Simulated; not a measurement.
## fcc Co(111) / fcc Al(111) interface: specific resistance

Wanted: 2AR for the fcc Co(111) / fcc Al(111) interface, at several levels. Experiment: current-perpendicular-to-plane resistances of sputtered multilayers at 4.2 K give 2AR* = 11.1 ± 0.02 fΩ m² and a spin-asymmetry γ = 0.05 (J. Bass, CPP magnetoresistance of magnetic multilayers: a critical review, arXiv:1511.07387 (2015), Table 13). Those interfaces are textured, rough and intermixed over some layers.

Main program and level: unnamed code; plane-wave DFT, PBE, PAW files, collinear spin; ballistic transport by layer matching (Landauer), zero bias, in the first sound run; inputs show where later runs differ.

Most raw output is cut from this account.

## 1. Starting point

The cell holds 18 atoms: 9 Co and 9 Al. Its edges and angles: a = 2.684 Å, b = 2.684 Å, c = 39.966 Å, α = 90.0°, β = 90.0°, γ = 120.0°. It derives from Co and Al. Regions: Co, 9 atoms (9 Co); Al, 9 atoms (9 Al). The structure's axis is c.

## 2. Transmission: PBE

Both metals share one in-plane lattice, the mean of the two, each at its own atomic volume. The two leads are named in the middle of each metal, so that only one of the cell's two interfaces is crossed. The mesh across the current, 52×52, is finer than the density's, because channels open and close sharply across the zone. Energies from -0.27 to 0.27 eV in steps of 0.036 eV cover the slope of the Fermi function at 300 K, so the program can form a conductance.

input.yaml reads:

```yaml
crystal:
  lattice:
    - [2.6836692521, 0.0, 0.0]
    - [-1.341834626, 2.3241257477, 0.0]
    - [0.0, 0.0, 39.966239671]
  atoms:
    - { symbol: Co, position: [0.0, 0.0, 0.025021118], spin: 2.0 }
    - { symbol: Co, position: [0.3333333333, 0.6666666667, 0.0696095145], spin: 2.0 }
    - { symbol: Co, position: [0.6666666667, 0.3333333333, 0.1141979109], spin: 2.0 }
    - { symbol: Co, position: [0.0, 0.0, 0.1587863074], spin: 2.0 }
    - { symbol: Co, position: [0.3333333333, 0.6666666667, 0.2033747038], spin: 2.0 }
    - { symbol: Co, position: [0.6666666667, 0.3333333333, 0.2479631003], spin: 2.0 }
    - { symbol: Co, position: [0.0, 0.0, 0.2925514967], spin: 2.0 }
    - { symbol: Co, position: [0.3333333333, 0.6666666667, 0.3371398932], spin: 2.0 }
    - { symbol: Co, position: [0.6666666667, 0.3333333333, 0.3817282896], spin: 2.0 }
    - { symbol: Al, position: [0.0, 0.0, 0.4372838452] }
    - { symbol: Al, position: [0.3333333333, 0.6666666667, 0.5038065599] }
    - { symbol: Al, position: [0.6666666667, 0.3333333333, 0.5703292745] }
    - { symbol: Al, position: [0.0, 0.0, 0.6368519892] }
    - { symbol: Al, position: [0.3333333333, 0.6666666667, 0.7033747038] }
    - { symbol: Al, position: [0.6666666667, 0.3333333333, 0.7698974185] }
    - { symbol: Al, position: [0.0, 0.0, 0.8364201332] }
    - { symbol: Al, position: [0.3333333333, 0.6666666667, 0.9029428478] }
    - { symbol: Al, position: [0.6666666667, 0.3333333333, 0.9694655625] }
magnetization:
  spin_polarized: true
kpoints:
  mp_grid: { grid: [16, 16, 1] }
hamiltonian:
  xc: pbe
scf:
  occupations: { method: fermi_dirac, width: 0.1 }
output:
  transmission:
    leads: [[3, 4], [12, 13]]
    kmesh: [52, 52]
    e_range: [-0.27, 0.27]
    de: 0.036
  write_potential: true
  write_density: true
  volumetric_format: npy
  elf: true
```

On the command line:

```
dft run input.yaml --threads 4 --pin off --max-ram 15360MiB --backend cpu --events-out ev --progress --plain --runs-dir out
```

Elapsed: 5.2 min, on 4 threads of Arm Neoverse V1, shared host; peak memory 1.7 GiB.

This step gave:

* free energy: -50970.6282 eV
* energy at zero smearing: -50970.3653 eV
* Fermi energy: 12.04 eV
* magnetization: 15.18 μB
* absolute magnetization: 16.53 μB
* cell area: 6.237 Å²
* step of the lead's potential: 1.8 meV
* ballistic conductance of the lead: 1.88e15 S/m²
* estimated errors of the lead's conductance: 0, 0.6, 0.2 % (band edges, k-mesh, distance from neutral)
* lead conductance per cell: 1.513 G₀
* step of the upper lead's potential: 4.5 meV
* ballistic conductance of the upper lead: 1.43e15 S/m²
* conductance of the junction: 7.31e14 S/m²
* junction conductance per cell: 0.5884 G₀
* estimated errors of the junction's conductance: 0.1, 0.2, 0.7, 0.9, 0.3 % (energy step, band edges, k-mesh, leads' steps, distance from neutral)
* area resistance that the stack adds (contact term taken off, spin by spin): 0.3786 fΩ m²

Per spin. Transmission, zone mean against energy, zero at the Fermi level:

```tsv
energy (eV)	T up	T down
-0.270	0.703	0.361
-0.234	0.711	0.368
-0.198	0.718	0.370
-0.162	0.726	0.374
-0.126	0.735	0.387
-0.090	0.741	0.393
-0.054	0.746	0.407
-0.018	0.753	0.419
0.018	0.758	0.429
0.054	0.763	0.436
0.090	0.767	0.448
0.126	0.772	0.460
0.162	0.782	0.448
0.198	0.788	0.450
0.234	0.790	0.453
0.270	0.791	0.466
```

Per spin. Open channels, zone mean against energy, zero at the Fermi level:

```tsv
energy (eV)	lead up	upper lead up	lead down	upper lead down
-0.270	0.771	1.15	1.87	1.15
-0.234	0.771	1.15	1.97	1.15
-0.198	0.776	1.15	1.99	1.15
-0.162	0.785	1.14	2.05	1.15
-0.126	0.794	1.15	2.13	1.15
-0.090	0.803	1.16	2.17	1.16
-0.054	0.805	1.15	2.25	1.15
-0.018	0.809	1.16	2.25	1.16
0.018	0.809	1.14	2.25	1.14
0.054	0.818	1.15	2.21	1.15
0.090	0.818	1.15	2.06	1.15
0.126	0.825	1.16	1.89	1.16
0.162	0.838	1.16	1.89	1.16
0.198	0.847	1.16	1.91	1.16
0.234	0.847	1.16	1.93	1.16
0.270	0.847	1.16	1.94	1.16
```

Transmission over k1 and k2. At -0.0180 eV from the Fermi level (the log's summary may quote the solved energy on the other side of it), spin up.

Ten even steps from '0' (0.000) to '9' (0.999), each cell a mean:
```
899999899999999876410000000246
989999999999999998400000000004
999999999999999999930000000001
999999999999999999995000000000
599999999999999999999400000000
599999999999999999999971000000
699999999999999999999998400000
999999999999999999999999982000
999999999999888899999999999635
999999999999888889999999999986
899999999999888888999999999998
789999999999988888899999999999
868999999999998888899999999999
711599999999999999999999999999
500017999999999999999999999999
100000289999999999999999999999
100000016999999999999999999999
300000000599999999999999999999
500000000049999999999999999999
700000000004899999999999999998
830000000000589999999999999989
777633110245777899998665799998
```
Columns: k1 (b1) from -0.5 to 0.481; rows upwards: k2 (b2) from -0.5 to 0.481.

Open channels over k1 and k2. At -0.0180 eV from the Fermi level (the log's summary may quote the solved energy on the other side of it), spin up.

Ten even steps from '_' (0.00) to '@' (1.00), each cell a mean:
```
@@@@@@@@@@@@@@@@@@@@@@@@@@@@@@@@@@@@**::____________..==##@@
@@@@@@@@@@@@@@@@@@@@@@@@@@@@@@@@@@@@**____________________**
@@@@@@@@@@@@@@@@@@@@@@@@@@@@@@@@@@@@@@++__________________--
@@@@@@@@@@@@@@@@@@@@@@@@@@@@@@@@@@@@@@@@++__________________
@@@@@@@@@@@@@@@@@@@@@@@@@@@@@@@@@@@@@@@@@@%%..______________
@@@@@@@@@@@@@@@@@@@@@@@@@@@@@@@@@@@@@@@@@@@@@@--____________
@@@@@@@@@@@@@@@@@@@@@@@@@@@@@@@@@@@@@@@@@@@@@@@@**__________
@@@@@@@@@@@@@@@@@@@@@@@@@@@@@@@@@@@@@@@@@@@@@@@@@@%%--____::
@@@@@@@@@@@@@@@@@@@@@@@@@@@@@@@@@@@@@@@@@@@@@@@@@@@@@@%%++%%
@@@@@@@@@@@@@@@@@@@@@@@@@@@@@@@@@@@@@@@@@@@@@@@@@@@@@@@@@@@@
@@@@@@@@@@@@@@@@@@@@@@@@@@@@@@@@@@@@@@@@@@@@@@@@@@@@@@@@@@@@
@@@@@@@@@@@@@@@@@@@@@@@@@@@@@@@@@@@@@@@@@@@@@@@@@@@@@@@@@@@@
@@@@@@@@@@@@@@@@@@@@@@@@@@@@@@@@@@@@@@@@@@@@@@@@@@@@@@@@@@@@
@@::..##@@@@@@@@@@@@@@@@@@@@@@@@@@@@@@@@@@@@@@@@@@@@@@@@@@@@
++______..##@@@@@@@@@@@@@@@@@@@@@@@@@@@@@@@@@@@@@@@@@@@@@@@@
++__________++@@@@@@@@@@@@@@@@@@@@@@@@@@@@@@@@@@@@@@@@@@@@@@
++____________::@@@@@@@@@@@@@@@@@@@@@@@@@@@@@@@@@@@@@@@@@@@@
++______________..##@@@@@@@@@@@@@@@@@@@@@@@@@@@@@@@@@@@@@@@@
++__________________==@@@@@@@@@@@@@@@@@@@@@@@@@@@@@@@@@@@@@@
@@..__________________**@@@@@@@@@@@@@@@@@@@@@@@@@@@@@@@@@@@@
@@**____________________%%@@@@@@@@@@@@@@@@@@@@@@@@@@@@@@@@@@
@@@@%%%%==============%%@@@@@@@@@@@@@@@@@@@@@@@@@@@@@@@@@@@@
```
Columns: k1 (b1) from -0.5 to 0.481; rows upwards: k2 (b2) from -0.5 to 0.481.

Transmission over k1 and k2. At -0.0180 eV from the Fermi level (the log's summary may quote the solved energy on the other side of it), spin down.

Ten even steps from '0' (0.000) to '9' (0.940), each cell a mean:
```
458976764766897554325843672145
599985553455589985343400003442
899984333233347899743300000232
865531123334321244567700000028
665422122334321122456740000005
445323211223221123334444300015
764224421123432112433257873448
865323422334554322244235674333
675424423445666644323433458342
598523222346677765432232359945
579951111135677776532111138984
458983121123567777643111216997
354974323223456676654322423579
534375533433334566543323623457
733357653234222234432122523467
762326753333421123321112522345
420000134753231122232211323465
850000005865431123554432113457
751000001567677322223222237767
324300001423799974443234469999
354232103434457998556456559996
542368646864345556777646778754
```
Columns: k1 (b1) from -0.5 to 0.481; rows upwards: k2 (b2) from -0.5 to 0.481.

Spin density in the ca plane at fractional y = 0.000, with atoms of Co and Al within 0.2 Å of it.

Values in e/Å³, 5 rows by 16 columns, each cell a mean:
```
0.0 0.0 0.0 1.5 0.1 0.0 0.0 0.0 0.0 0.0 0.0 0.0 0.0 0.0 0.0 0.0
0.0 0.0 0.0 0.1 0.0 0.1 0.0 0.0 0.0 0.0 0.0 0.0 0.0 0.0 0.0 0.0
0.0 0.1 0.0 0.0 0.0 0.1 0.0 0.1 0.0 0.0 0.0 0.0 0.0 0.0 0.0 0.0
0.0 0.0 0.0 0.3 0.0 0.0 0.0 0.0 0.0 0.0 0.0 0.0 0.0 0.0 0.0 0.0
0.0 0.0 0.0 2.8 0.2 0.0 0.0 0.0 0.0 0.0 0.0 0.0 0.0 0.0 0.0 0.0
```
Columns run along c (16.0 Å, from fractional 0.21 to 0.61 of the cell), rows up along a (2.7 Å). Atoms in or near the plane, at fractional coordinates: Co at (0.29, 0.00), Al at (0.44, 0.00).

ELF in the ca plane at fractional y = 0.000, with atoms of Co and Al within 0.2 Å of it. It is the smooth field of the valence electrons, not physical close to the nuclei.

Values, 5 rows by 16 columns, each cell a mean:
```
0.25 0.25 0.25 0.63 0.27 0.25 0.26 0.30 0.42 0.10 0.48 0.61 0.56 0.30 0.64 0.56
0.20 0.18 0.21 0.20 0.22 0.17 0.22 0.17 0.44 0.54 0.47 0.56 0.59 0.44 0.61 0.52
0.20 0.19 0.21 0.25 0.23 0.18 0.21 0.17 0.41 0.65 0.45 0.50 0.57 0.49 0.55 0.48
0.21 0.19 0.22 0.28 0.23 0.18 0.23 0.20 0.45 0.37 0.48 0.59 0.59 0.39 0.64 0.54
0.27 0.28 0.26 0.80 0.30 0.29 0.28 0.35 0.40 0.10 0.47 0.60 0.54 0.27 0.62 0.56
```
Columns run along c (16.0 Å, from fractional 0.21 to 0.61 of the cell), rows up along a (2.7 Å). Atoms in or near the plane, at fractional coordinates: Co at (0.29, 0.00), Al at (0.44, 0.00).

Electrostatic potential energy in the ca plane at fractional y = 0.000, with atoms of Co and Al within 0.2 Å of it. With pseudopotentials it is smooth inside the atoms' cores, unlike the true potential.

Ten even steps from '0' (-27 eV) to '9' (14 eV), each cell a mean:
```
99999996000179999999999657657999999999999999
89998898411589889998899755568998888999988899
68886689867897668876789976789998667899866789
47874479999996447864589998899997556899865689
57875579988997558875689987889997657899865689
78988888633688789987899865578998778999877789
99999997100279999999999656657999889999988999
99999995000069999999998668757999999999999999
```
Columns run along c (16.0 Å, from fractional 0.21 to 0.61 of the cell; values clipped at the 3rd and 97th percentile), rows up along a (2.7 Å). Atoms in or near the plane, at fractional coordinates: Co at (0.29, 0.00), Al at (0.44, 0.00).

The larger of the two leads' potential steps is 4.5 meV from period to period, small in itself. The program estimates the junction's conductance to 0.7 % from the k-mesh, 0.3 % from the leads' distance from neutral and 0.9 % from their steps.

## 3. Resistance: PBE

This step: plane-wave DFT, PBE, PAW files, collinear spin; ballistic transport by layer matching (Landauer), zero bias; specific resistance of one interface, 1/T less the mean of the leads' 1/N.

Numbers from this step:

- area resistance: 0.3786 fΩ m²
- T over the leads' mean channel count: 0.4404
- spin asymmetry γ: 0.7246 (R down - R up) / (R down + R up)
- twice the interface resistance (2AR, or 2AR* for magnets): 1.594 fΩ m²

2AR*, the mean of the two spins' resistances, is 1.59 fΩ m² here, against 11.1 measured.

By hand, with means over the energies near the Fermi level: RA per spin = A (h/e²)(1/T − ½[1/N₁ + 1/N₂]); spin up: 6.237×10⁻²⁰ m² × 25 813 Ω × (1/0.7549 − ½[1/0.8103 + 1/1.150]) = 0.439 fΩ m²; spin down: 6.237×10⁻²⁰ m² × 25 813 Ω × (1/0.4226 − ½[1/2.238 + 1/1.150]) = 2.75 fΩ m². The spins conduct in parallel, so 1/RA = 1/0.439 + 1/2.75 and RA = 0.379 fΩ m²; γ = (2.75 − 0.439)/(2.75 + 0.439) = 0.72, and 2AR* = (0.439 + 2.75)/2 = 1.59 fΩ m².

## 4. Transmission: PBE, coarse mesh, least span asked of the mesh across the current 40 Å

The same cell on a mesh a third as fine shows what a quick run would give. To save time only the energies from -0.06 to 0.06 eV are solved. The mesh is 18×18 and the cutoff, the files' own for this level, 420 eV.

This step: plane-wave DFT, PBE, PAW files, collinear spin; ballistic transport by layer matching (Landauer), zero bias.

Edit input.yaml of step 2 so:

```diff
@@ -35,5 +35,5 @@
     leads: [[3, 4], [12, 13]]
-    kmesh: [52, 52]
-    e_range: [-0.27, 0.27]
-    de: 0.036
+    kmesh: [18, 18]
+    e_range: [-0.06, 0.06]
+    de: 0.04
   write_potential: true
@@ -41,2 +41 @@
   volumetric_format: npy
-  elf: true
```

The job ended after 83 s (4 threads; peak memory 1.7 GiB; 5.4 min of CPU time).

The run finished; it serves as a test, and its numbers are not taken as the result.

## 5. Resistance: PBE, coarse mesh

This step: plane-wave DFT, PBE, PAW files, collinear spin; ballistic transport by layer matching (Landauer), zero bias; specific resistance of one interface, 1/T less the mean of the leads' 1/N.

Numbers from this step:

```yaml
area_resistance: 0.3873 fΩ m²
t_over_the_leads_mean_channel_count: 0.4359
spin_asymmetry_gamma: 0.7311 (R down - R up) / (R down + R up)
twice_the_interface_resistance_2ar_or_2ar_star_for_magnets: 1.664 fΩ m²
```

2AR*, the mean of the two spins' resistances, is 1.66 fΩ m² here, against 1.59 in the first run; 43.6 % of the two leads' mean channel count pass, 44.0 % before.

## 6. Transmission: LDA

The functional changes to LDA at the same atoms, which shifts d bands against the Fermi level. To save time only the energies from -0.06 to 0.06 eV are solved. The mesh is 52×52 and the cutoff, the files' own for this level, 420 eV.

This step: plane-wave DFT, LDA, PAW files, collinear spin; ballistic transport by layer matching (Landauer), zero bias.

Edit input.yaml of step 4 so:

```diff
@@ -29,3 +29,3 @@
 hamiltonian:
-  xc: pbe
+  xc: lda
 scf:
@@ -35,3 +35,3 @@
     leads: [[3, 4], [12, 13]]
-    kmesh: [18, 18]
+    kmesh: [52, 52]
     e_range: [-0.06, 0.06]
```

Wall time 2.3 min (4 threads); peak memory 1.7 GiB; 8.6 min of CPU time.

Numbers from this step:

| Item | Value |
| --- | --- |
| free energy | -50177.8446 eV |
| energy at zero smearing | -50177.5710 eV |
| Fermi energy | 11.71 eV |
| magnetization | 14.65 μB |
| absolute magnetization | 15.58 μB |
| step of the lead's potential | 2.1 meV |
| step of the upper lead's potential | 3.3 meV |

Per spin. Transmission, zone mean against energy, zero at the Fermi level:

```tsv
energy (eV)	T up	T down
-0.0600	0.717	0.439
-0.0200	0.727	0.450
0.0200	0.738	0.464
0.0600	0.746	0.472
```

Nearest the Fermi level spin up passes 0.727 of 0.780 channels of the lower lead and spin down 0.450 of 2.21.

## 7. Resistance: LDA

This step: plane-wave DFT, LDA, PAW files, collinear spin; ballistic transport by layer matching (Landauer), zero bias; specific resistance of one interface, 1/T less the mean of the leads' 1/N.

This step gave:

```
area resistance                                           : 0.3957 fΩ m²
T over the leads' mean channel count                      : 0.4549
spin asymmetry γ                                          : 0.6774 (R down - R up) / (R down + R up)
twice the interface resistance (2AR, or 2AR* for magnets) : 1.463 fΩ m²
```

2AR*, the mean of the two spins' resistances, is 1.46 fΩ m² here, against 1.59 in the first run; 45.5 % of the two leads' mean channel count pass, 44.0 % before.

## 8. Transmission: r2SCAN, cutoff 500 eV

The same with r2SCAN, the dearer rung. To save time only the energies from -0.06 to 0.06 eV are solved. The mesh is 52×52 and the cutoff, the files' own for this level, 500 eV.

This step: plane-wave DFT, r2SCAN, PAW files, collinear spin; ballistic transport by layer matching (Landauer), zero bias.

Edit input.yaml of step 6 so:

```diff
@@ -29,3 +29,3 @@
 hamiltonian:
-  xc: lda
+  xc: r2scan
 scf:
```

Total energies of two functionals don't compare. The cutoff isn't typed and follows the default for these files.

Run time: 4.9 min. Hardware: 4 threads; peak memory 2.6 GiB; 19 min of CPU time.

This step gave:

* free energy: -51045.2345 eV
* energy at zero smearing: -51045.0236 eV
* Fermi energy: 12.14 eV
* magnetization: 16.89 μB
* absolute magnetization: 19.33 μB
* step of the lead's potential: 9.6 meV
* step of the upper lead's potential: 6.6 meV

Per spin. Table of transmission, zone mean by energy, zero at the Fermi level:

```tsv
energy (eV)	T up	T down
-0.0600	0.814	0.351
-0.0200	0.814	0.357
0.0200	0.815	0.361
0.0600	0.815	0.364
```

Nearest the Fermi level spin up passes 0.814 of 0.885 channels of the lower lead and spin down 0.357 of 2.05.

For the absolute magnetization, step 2 gave 16.5 μB; this run, with r2SCAN and cutoff 500 eV, gives 19.3 μB (+17 %).

## 9. Resistance: r2SCAN

This step: plane-wave DFT, r2SCAN, PAW files, collinear spin; ballistic transport by layer matching (Landauer), zero bias; specific resistance of one interface, 1/T less the mean of the leads' 1/N.

Numbers from this step:

```yaml
area_resistance: 0.3373 fΩ m²
t_over_the_leads_mean_channel_count: 0.4427
spin_asymmetry_gamma: 0.8027 (R down - R up) / (R down + R up)
twice_the_interface_resistance_2ar_or_2ar_star_for_magnets: 1.896 fΩ m²
```

2AR*, the mean of the two spins' resistances, is 1.90 fΩ m² here, against 1.59 in the first run; 44.3 % of the two leads' mean channel count pass, 44.0 % before.

(Part 1 of 2 ends here.)

[Logs are printed without paths, hosts, clocks, repeated set-up lines and the standing remarks that a program may print on its own settings, such as how far it seeks lower states.]

[Hosts, paths, dates, database ids (printed as entryN), source tags and the programs' standing remarks are cut or masked in the printed files.]
